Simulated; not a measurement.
# SiC (Moissanite 3C): convergence and level of theory in optics

How far do the settings move the optical read-outs of SiC (Moissanite 3C)?

Method: DFT, PBE, plane-wave PAW, default files, scalar-relativistic, independent-particle optical response without local fields.

The experiments to compare with:

“Infrared properties of SiC particles” (1999, arxiv:astro-ph/9903031) quotes from earlier work for SiC, 3C (beta, cubic zinc blende) (literature average; scatter up to 0.2): ε∞ (high-frequency dielectric constant) 6.49 [average of published experimental values; polytype label garbled in the row, 3C inferred …].

Most raw output is cut from this account.

In doubt: masses and optical values from hybrid runs of this build are listed as unsure, which bears on optical spectra.

## (1) Starting point

The structure is cubic, space group F-43m (No. 216). Conventional cell: a = 4.358 Å, b = 4.358 Å, c = 4.358 Å, α = 90.00°, β = 90.00°, γ = 90.00°. Nearest to Si lie 4 C at 1.89 Å. C has 4 Si at 1.89 Å nearest. Farther neighbours are not listed.

## (2) Spectrum

With the density converged, the vertical transitions are summed over the zone.

The input, input.yaml:

```yaml
crystal:
  lattice:
    - [0.0, 2.179, 2.179]
    - [2.179, 0.0, 2.179]
    - [2.179, 2.179, 0.0]
  atoms:
    - { symbol: Si, position: [0.0, 0.0, 0.0] }
    - { symbol: C, position: [0.75, 0.75, 0.75] }
kpoints:
  mp_grid: { grid: [9, 9, 9] }
scf:
  occupations: { method: fixed }
hamiltonian:
  xc: pbe
  pseudopotentials: { kind: paw }
output:
  optics:
    e_range: [0, 20]
    de: 0.05
    sigma: 0.1
    nscf_kmesh: { grid: [12, 12, 12] }
    bands: { spectra_wanted_up_to: 20 }
```

Started as:

```sh
$ dft run input.yaml --threads 4 --pin off --max-ram 8192MiB --backend cpu --events-out ev --progress --plain --runs-dir out
```

Run time: 2.9 s. Hardware: 4 threads of Arm Neoverse V2, shared host; peak memory 0.46 GiB.

Read-outs, printed or worked out from the files:

- electronic dielectric constant ε∞, mean over x, y and z (by symmetry where fewer were run): 7.195
- absorption onset, first axis (α over 10⁴ cm⁻¹, or the direct gap if that lies higher): 4.545 eV
- main peak of Im epsilon, first axis: 6.871 eV
- least direct gap on the mesh: 4.545 eV
- bands summed: 16
- spectra valid up to: 28.59 eV
- program's estimate of the k-sum error in Im epsilon: 0.09 %
- electrons in the f-sum: 6.794

The Im ε, any direction has structure finer than the step of the table below, so its rows give means over 0.5 eV, whole bins alone (the curve runs from 0 to 20 eV). Peaks (eV: height): 6.85: 27.4, 8.15: 16.9.

Im ε, any direction against photon energy; means over each step:

| photon energy (eV) | Im ε, any direction |
| --- | --- |
| 4.0 | 0 |
| 4.5 | 0.565 |
| 5.0 | 3.15 |
| 5.5 | 6.17 |
| 6.0 | 10.6 |
| 6.5 | 19.2 |
| 7.0 | 23.1 |
| 7.5 | 9.60 |
| 8.0 | 12.7 |
| 8.5 | 14.3 |
| 9.0 | 9.90 |
| 9.5 | 7.68 |
| 10.0 | 5.88 |
| 10.5 | 4.47 |
| 11.0 | 3.58 |
| 11.5 | 2.84 |
| 12.0 | 2.79 |
| 12.5 | 2.28 |
| 13.0 | 1.92 |
| 13.5 | 1.57 |
| 14.0 | 1.43 |
| 14.5 | 1.31 |
| 15.0 | 1.17 |
| 15.5 | 1.01 |
| 16.0 | 0.782 |
| 16.5 | 0.613 |
| 17.0 | 0.526 |
| 17.5 | 0.479 |
| 18.0 | 0.440 |
| 18.5 | 0.411 |
| 19.0 | 0.331 |
| 19.5 | 0.266 |

## (3) Base functional on a coarse mesh, 9×9×9

To tell the functional's effect from that of the sum over k, the base functional is repeated as a sum at the points of a coarse mesh.

input.yaml, the sections that differ from step 2:

```yaml
kpoints:
  mp_grid: { grid: [6, 6, 6] }
scf:
  occupations: { method: fixed }
  n_extra_bands: 12
output:
  optics:
    e_range: [0, 15]
    de: 0.05
    sigma: 0.2
    nscf_kmesh: { grid: [9, 9, 9] }
    kdotp_interpolation: "off"
    bands: scf
# crystal, hamiltonian: as in step 2
```

The job ended after 0.91 s (4 threads; peak memory 0.25 GiB).

Read-outs, printed or worked out from the files:

```
electronic dielectric constant ε∞, mean over x, y and z (by symmetry where fewer were run) : 7.254
least direct gap on the mesh                                                               : 4.621 eV
spectra valid up to                                                                        : 28.53 eV
electrons in the f-sum                                                                     : 6.808
```

The sum runs over mesh points 0.28 Å⁻¹ apart with no interpolation, so peaks are partly noise of the mesh and static values carry its error.

The runs together. The Im ε by photon energy; read off at these points:

| photon energy (eV) | base run | base functional on a coarse mesh, 9×9×9 |
| --- | --- | --- |
| 4.00 | 0 | 1.6e-4 |
| 4.50 | 0.210 | 1.75 |
| 5.00 | 3.14 | 3.75 |
| 5.50 | 6.08 | 6.12 |
| 6.00 | 10.7 | 10.2 |
| 6.50 | 18.9 | 18.2 |
| 6.85 | 27.4 | 21.7 |
| 7.00 | 25.0 | 27.3 |
| 7.50 | 8.81 | 11.3 |
| 8.00 | 11.9 | 6.49 |
| 8.15 | 16.9 | 11.1 |
| 8.50 | 14.8 | 14.5 |
| 9.00 | 9.75 | 15.3 |
| 9.50 | 7.64 | 7.56 |
| 10.00 | 5.83 | 7.81 |
| 10.50 | 4.41 | 2.92 |
| 11.00 | 3.57 | 2.96 |
| 11.50 | 2.78 | 1.91 |
| 12.00 | 2.88 | 2.80 |
| 12.50 | 2.26 | 2.89 |
| 13.00 | 1.94 | 2.90 |
| 13.50 | 1.55 | 1.75 |
| 14.00 | 1.45 | 1.43 |
| 14.50 | 1.33 | 1.55 |
| 15.00 | 1.17 | 0.772 |
| 15.50 | 1.00 | - |
| 16.00 | 0.771 | - |
| 16.50 | 0.607 | - |
| 17.00 | 0.523 | - |
| 17.50 | 0.479 | - |
| 18.00 | 0.439 | - |
| 18.50 | 0.417 | - |
| 19.00 | 0.331 | - |
| 19.50 | 0.264 | - |
| 20.00 | 0.243 | - |

ε∞ goes from 7.19 to 7.25 and the least direct gap goes from 4.55 to 4.62 eV, in 32 % of the base run's time. The lines are 0.2 eV wide here and 0.1 eV there, which moves peaks by itself. This run lacks the estimate for the higher bands; the summed bands alone gave 7.17 in the other.

## (4) Hybrid HSE06

With a share of exact exchange the empty bands move up; the electron-hole attraction is still left out at this level.

This step: DFT, HSE06, plane-wave PAW, default files, scalar-relativistic, independent-particle optical response without local fields.

input.yaml, the sections that differ from step 3:

```yaml
hamiltonian:
  xc: hse06
  pseudopotentials: { kind: paw }
output:
  optics:
    e_range: [0, 15]
    de: 0.05
    sigma: 0.2
    nscf_kmesh: { grid: [10, 10, 10] }
    bands: scf
# crystal, kpoints, scf: as in step 3
```

It took 2 min on 4 threads; peak memory 0.57 GiB; 7.6 min of CPU time.

Read-outs, printed or worked out from the files:

| Item | Value |
| --- | --- |
| electronic dielectric constant ε∞, mean over x, y and z (by symmetry where fewer were run) | 5.963 |
| least direct gap on the mesh | 5.721 eV |
| spectra valid up to | 16.98 eV |
| electrons in the f-sum | 7.687 |

The sum runs over mesh points 0.25 Å⁻¹ apart with no interpolation, so peaks are partly noise of the mesh and static values carry its error.

The Im ε has structure finer than the step of the table below, so its rows give means over 0.5 eV, whole bins alone (the curve runs from 0 to 15 eV). Peaks (eV: height): yardstick 6.25: 18.9, 7.00: 27.3, 9.05: 15.9; hybrid HSE06 7.65: 18.3, 8.25: 25.0, 10.10: 17.7.

The runs together. The Im ε by photon energy; means over each step:

| photon energy (eV) | yardstick | hybrid HSE06 |
| --- | --- | --- |
| 3.5 | 0 | 0 |
| 4.0 | 0.00838 | 0 |
| 4.5 | 1.49 | 0 |
| 5.0 | 4.08 | 2.7e-4 |
| 5.5 | 6.77 | 0.370 |
| 6.0 | 11.3 | 2.54 |
| 6.5 | 17.4 | 3.76 |
| 7.0 | 22.2 | 7.08 |
| 7.5 | 11.6 | 12.9 |
| 8.0 | 8.24 | 17.3 |
| 8.5 | 14.3 | 17.9 |
| 9.0 | 14.1 | 5.77 |
| 9.5 | 7.86 | 10.8 |
| 10.0 | 6.99 | 16.4 |
| 10.5 | 3.12 | 8.68 |
| 11.0 | 2.78 | 7.97 |
| 11.5 | 1.83 | 4.86 |
| 12.0 | 2.46 | 3.04 |
| 12.5 | 2.87 | 2.61 |
| 13.0 | 2.68 | 2.43 |
| 13.5 | 1.65 | 4.00 |
| 14.0 | 1.41 | 3.40 |
| 14.5 | 1.42 | 1.59 |

Against “base functional on a coarse mesh, 9×9×9”: ε∞ goes from 7.25 to 5.96 and the least direct gap goes from 4.62 to 5.72 eV, at 131 times that run's time.

## (5) Functional r2SCAN

r2SCAN is a meta-GGA; through the kinetic-energy density it tends to open gaps somewhat over a GGA.

This step: DFT, r2SCAN, plane-wave PAW, default files, scalar-relativistic, independent-particle optical response without local fields.

The input, input.yaml:

```yaml
crystal:
  lattice:
    - [0.0, 2.179, 2.179]
    - [2.179, 0.0, 2.179]
    - [2.179, 2.179, 0.0]
  atoms:
    - { symbol: Si, position: [0.0, 0.0, 0.0] }
    - { symbol: C, position: [0.75, 0.75, 0.75] }
kpoints:
  mp_grid: { grid: [9, 9, 9] }
scf:
  occupations: { method: fixed }
hamiltonian:
  xc: r2scan
  pseudopotentials: { kind: paw }
output:
  optics:
    e_range: [0, 20]
    de: 0.05
    sigma: 0.1
    nscf_kmesh: { grid: [12, 12, 12] }
    bands: { spectra_wanted_up_to: 20 }
```

Wall time 4.3 s (4 threads); peak memory 0.53 GiB.

Numbers from this step:

```
electronic dielectric constant ε∞, mean over x, y and z (by symmetry where fewer were run) : 6.539
absorption onset, first axis (α over 10⁴ cm⁻¹, or the direct gap if that lies higher)      : 5.046 eV
main peak of Im epsilon, first axis                                                        : 7.484 eV
least direct gap on the mesh                                                               : 5.046 eV
spectra valid up to                                                                        : 30.09 eV
electrons in the f-sum                                                                     : 7.173
```

The Im ε has structure finer than the step of the table below, so its rows give means over 0.5 eV, whole bins alone (the curve runs from 0 to 20 eV). Peaks (eV: height): base run 6.85: 27.4, 8.15: 16.9; functional r2SCAN 7.50: 25.0, 8.75: 16.2.

The runs together. Table of Im ε by photon energy; means over each step:

| photon energy (eV) | base run | functional r2SCAN |
| --- | --- | --- |
| 4.0 | 0 | 0 |
| 4.5 | 0.565 | 0 |
| 5.0 | 3.15 | 0.494 |
| 5.5 | 6.17 | 2.76 |
| 6.0 | 10.6 | 5.31 |
| 6.5 | 19.2 | 9.18 |
| 7.0 | 23.1 | 15.5 |
| 7.5 | 9.60 | 23.2 |
| 8.0 | 12.7 | 10.5 |
| 8.5 | 14.3 | 10.5 |
| 9.0 | 9.90 | 14.5 |
| 9.5 | 7.68 | 10.2 |
| 10.0 | 5.88 | 7.92 |
| 10.5 | 4.47 | 6.21 |
| 11.0 | 3.58 | 4.77 |
| 11.5 | 2.84 | 3.76 |
| 12.0 | 2.79 | 3.10 |
| 12.5 | 2.28 | 2.77 |
| 13.0 | 1.92 | 2.48 |
| 13.5 | 1.57 | 2.05 |
| 14.0 | 1.43 | 1.73 |
| 14.5 | 1.31 | 1.49 |
| 15.0 | 1.17 | 1.37 |
| 15.5 | 1.01 | 1.22 |
| 16.0 | 0.782 | 1.10 |
| 16.5 | 0.613 | 0.942 |
| 17.0 | 0.526 | 0.747 |
| 17.5 | 0.479 | 0.589 |
| 18.0 | 0.440 | 0.513 |
| 18.5 | 0.411 | 0.466 |
| 19.0 | 0.331 | 0.429 |
| 19.5 | 0.266 | 0.396 |

ε∞ goes from 7.19 to 6.54, the least direct gap goes from 4.55 to 5.05 eV, the onset goes from 4.55 to 5.05 eV and the main peak goes from 6.87 to 7.48 eV, at 1.5 times the base run's time.

## (6) Functional LDA

The cell stays as it is, so only the potential changes with the functional.

This step: DFT, LDA, plane-wave PAW, default files, scalar-relativistic, independent-particle optical response without local fields.

Changes to input.yaml since step 5:

```diff
@@ -13,3 +13,3 @@
 hamiltonian:
-  xc: r2scan
+  xc: lda
   pseudopotentials: { kind: paw }
```

It took 3 s on 4 threads; peak memory 0.46 GiB.

Numbers from this step:

| Quantity | Value |
| --- | --- |
| electronic dielectric constant ε∞, mean over x, y and z (by symmetry where fewer were run) | 7.297 |
| absorption onset, first axis (α over 10⁴ cm⁻¹, or the direct gap if that lies higher) | 4.510 eV |
| main peak of Im epsilon, first axis | 6.807 eV |
| least direct gap on the mesh | 4.510 eV |
| spectra valid up to | 28.49 eV |
| electrons in the f-sum | 6.763 |

The Im ε has structure finer than the step of the table below, so its rows give means over 0.5 eV, whole bins alone (the curve runs from 0 to 20 eV). Peaks (eV: height): base run 6.85: 27.4, 8.15: 16.9; functional LDA 6.80: 27.9, 8.10: 17.2.

The runs together. Im ε against photon energy; means over each step:

| photon energy (eV) | base run | functional LDA |
| --- | --- | --- |
| 4.0 | 0 | 0 |
| 4.5 | 0.565 | 0.727 |
| 5.0 | 3.15 | 3.44 |
| 5.5 | 6.17 | 6.81 |
| 6.0 | 10.6 | 11.6 |
| 6.5 | 19.2 | 21.1 |
| 7.0 | 23.1 | 21.4 |
| 7.5 | 9.60 | 9.58 |
| 8.0 | 12.7 | 14.0 |
| 8.5 | 14.3 | 13.6 |
| 9.0 | 9.90 | 9.49 |
| 9.5 | 7.68 | 7.36 |
| 10.0 | 5.88 | 5.63 |
| 10.5 | 4.47 | 4.29 |
| 11.0 | 3.58 | 3.46 |
| 11.5 | 2.84 | 2.74 |
| 12.0 | 2.79 | 2.74 |
| 12.5 | 2.28 | 2.21 |
| 13.0 | 1.92 | 1.85 |
| 13.5 | 1.57 | 1.53 |
| 14.0 | 1.43 | 1.41 |
| 14.5 | 1.31 | 1.29 |
| 15.0 | 1.17 | 1.15 |
| 15.5 | 1.01 | 0.974 |
| 16.0 | 0.782 | 0.734 |
| 16.5 | 0.613 | 0.593 |
| 17.0 | 0.526 | 0.516 |
| 17.5 | 0.479 | 0.473 |
| 18.0 | 0.440 | 0.434 |
| 18.5 | 0.411 | 0.403 |
| 19.0 | 0.331 | 0.313 |
| 19.5 | 0.266 | 0.261 |

ε∞ goes from 7.19 to 7.30, the least direct gap goes from 4.55 to 4.51 eV, the onset goes from 4.55 to 4.51 eV and the main peak goes from 6.87 to 6.81 eV, at about the same cost.

## (7) Functional PBEsol

The geometry of step 2 again, with the functional changed.

This step: DFT, PBEsol, plane-wave PAW, default files, scalar-relativistic, independent-particle optical response without local fields.

Changes to input.yaml since step 6:

```diff
@@ -13,3 +13,3 @@
 hamiltonian:
-  xc: lda
+  xc: pbesol
   pseudopotentials: { kind: paw }
```

Total energies of two functionals don't compare.

Wall time 3.1 s (4 threads); peak memory 0.46 GiB.

This step gave:

```
electronic dielectric constant ε∞, mean over x, y and z (by symmetry where fewer were run) : 7.353
absorption onset, first axis (α over 10⁴ cm⁻¹, or the direct gap if that lies higher)      : 4.453 eV
main peak of Im epsilon, first axis                                                        : 6.798 eV
least direct gap on the mesh                                                               : 4.453 eV
electrons in the f-sum                                                                     : 6.792
```

The Im ε has structure finer than the step of the table below, so its rows give means over 0.5 eV, whole bins alone (the curve runs from 0 to 20 eV). Peaks (eV: height): base run 6.85: 27.4, 8.15: 16.9; functional PBEsol 6.80: 27.5, 8.10: 17.1.

The runs together. The Im ε by photon energy; means over each step:

| photon energy (eV) | base run | functional PBEsol |
| --- | --- | --- |
| 4.0 | 0 | 6.6e-5 |
| 4.5 | 0.565 | 0.991 |
| 5.0 | 3.15 | 3.68 |
| 5.5 | 6.17 | 7.06 |
| 6.0 | 10.6 | 11.7 |
| 6.5 | 19.2 | 21.3 |
| 7.0 | 23.1 | 21.1 |
| 7.5 | 9.60 | 9.38 |
| 8.0 | 12.7 | 14.0 |
| 8.5 | 14.3 | 13.7 |
| 9.0 | 9.90 | 9.58 |
| 9.5 | 7.68 | 7.42 |
| 10.0 | 5.88 | 5.67 |
| 10.5 | 4.47 | 4.32 |
| 11.0 | 3.58 | 3.48 |
| 11.5 | 2.84 | 2.80 |
| 12.0 | 2.79 | 2.76 |
| 12.5 | 2.28 | 2.21 |
| 13.0 | 1.92 | 1.86 |
| 13.5 | 1.57 | 1.54 |
| 14.0 | 1.43 | 1.41 |
| 14.5 | 1.31 | 1.27 |
| 15.0 | 1.17 | 1.14 |
| 15.5 | 1.01 | 0.981 |
| 16.0 | 0.782 | 0.748 |
| 16.5 | 0.613 | 0.597 |
| 17.0 | 0.526 | 0.515 |
| 17.5 | 0.479 | 0.471 |
| 18.0 | 0.440 | 0.433 |
| 18.5 | 0.411 | 0.401 |
| 19.0 | 0.331 | 0.320 |
| 19.5 | 0.266 | 0.259 |

ε∞ goes from 7.19 to 7.35, the least direct gap goes from 4.55 to 4.45 eV, the onset goes from 4.55 to 4.45 eV and the main peak goes from 6.87 to 6.80 eV, at about the same cost.

## (8) Runs side by side

Times are for 4 threads of Arm Neoverse V2, shared host. The runs compared:

| no. | run | electronic dielectric constant ε∞, mean over x, y and z (by symmetry where fewer were run) | least direct gap on the mesh (eV) | time | memory (GiB) |
| --- | --- | --- | --- | --- | --- |
| 1 | spectrum | 7.195 | 4.545 | 2.9 s | 0.46 |
| 2 | base functional on a coarse mesh, 9×9×9 (k not converged) | 7.254 | 4.621 | 0.91 s | 0.25 |
| 3 | hybrid HSE06 (k not converged) | 5.963 | 5.721 | 2 min | 0.57 |
| 4 | functional r2SCAN | 6.539 | 5.046 | 4.3 s | 0.53 |
| 5 | functional LDA | 7.297 | 4.510 | 3 s | 0.46 |
| 6 | functional PBEsol | 7.353 | 4.453 | 3.1 s | 0.46 |

## (9) Outcome

- electronic dielectric constant ε∞, mean over x, y and z (by symmetry where fewer were run) (independent particles): 7.19
- absorption onset, first axis (α over 10⁴ cm⁻¹, or the direct gap if that lies higher): 4.55 eV
- main peak of Im epsilon, first axis: 6.87 eV

ε∞ moves most in “hybrid HSE06, against base functional on a coarse mesh, 9×9×9” (-18 %), “functional r2SCAN” (-9 %) and “functional PBEsol” (+2 %). Lines 0.1 eV wide carry a tail of absorption under the direct gap, past the threshold already at 4.48 eV. Across the runs of step 8 the electronic dielectric constant ε∞, mean over x, y and z (by symmetry where fewer were run) runs from 5.96 (hybrid HSE06 (k not converged)) to 7.35 (functional PBEsol), while the wall time spans a factor of 131. Excitons and phonon-assisted transitions are missing, and so are local fields; PBE gaps are as a rule too small, which pulls the onset down and ε∞ up. In the base run ε includes the program's bounded estimate of what the bands above those summed add.

Calculation against experiment:

| quantity | measured | PBE, no local fields | r2SCAN, no local fields | LDA, no local fields | PBEsol, no local fields |
| --- | --- | --- | --- | --- | --- |
| ε∞ (mean of the tensor) | 6.49 | 7.19 (+10.9 %) | 6.54 (+0.8 %) | 7.30 (+12.4 %) | 7.35 (+13.3 %) |

Measured values from arxiv:astro-ph/9903031 (1999).

How well it matches: The ε∞ is off by +10.9 % at PBE, no local fields. Of the levels listed, nearest comes r2SCAN, no local fields (+0.8 %). No cell relaxation is part of this session. Limits of convergence are named above.

[Logs are printed without paths, hosts, clocks, repeated set-up lines and the standing remarks that a program may print on its own settings, such as how far it seeks lower states.]

[Hosts, paths, dates, database ids (printed as entryN), source tags and the programs' standing remarks are cut or masked in the printed files.]
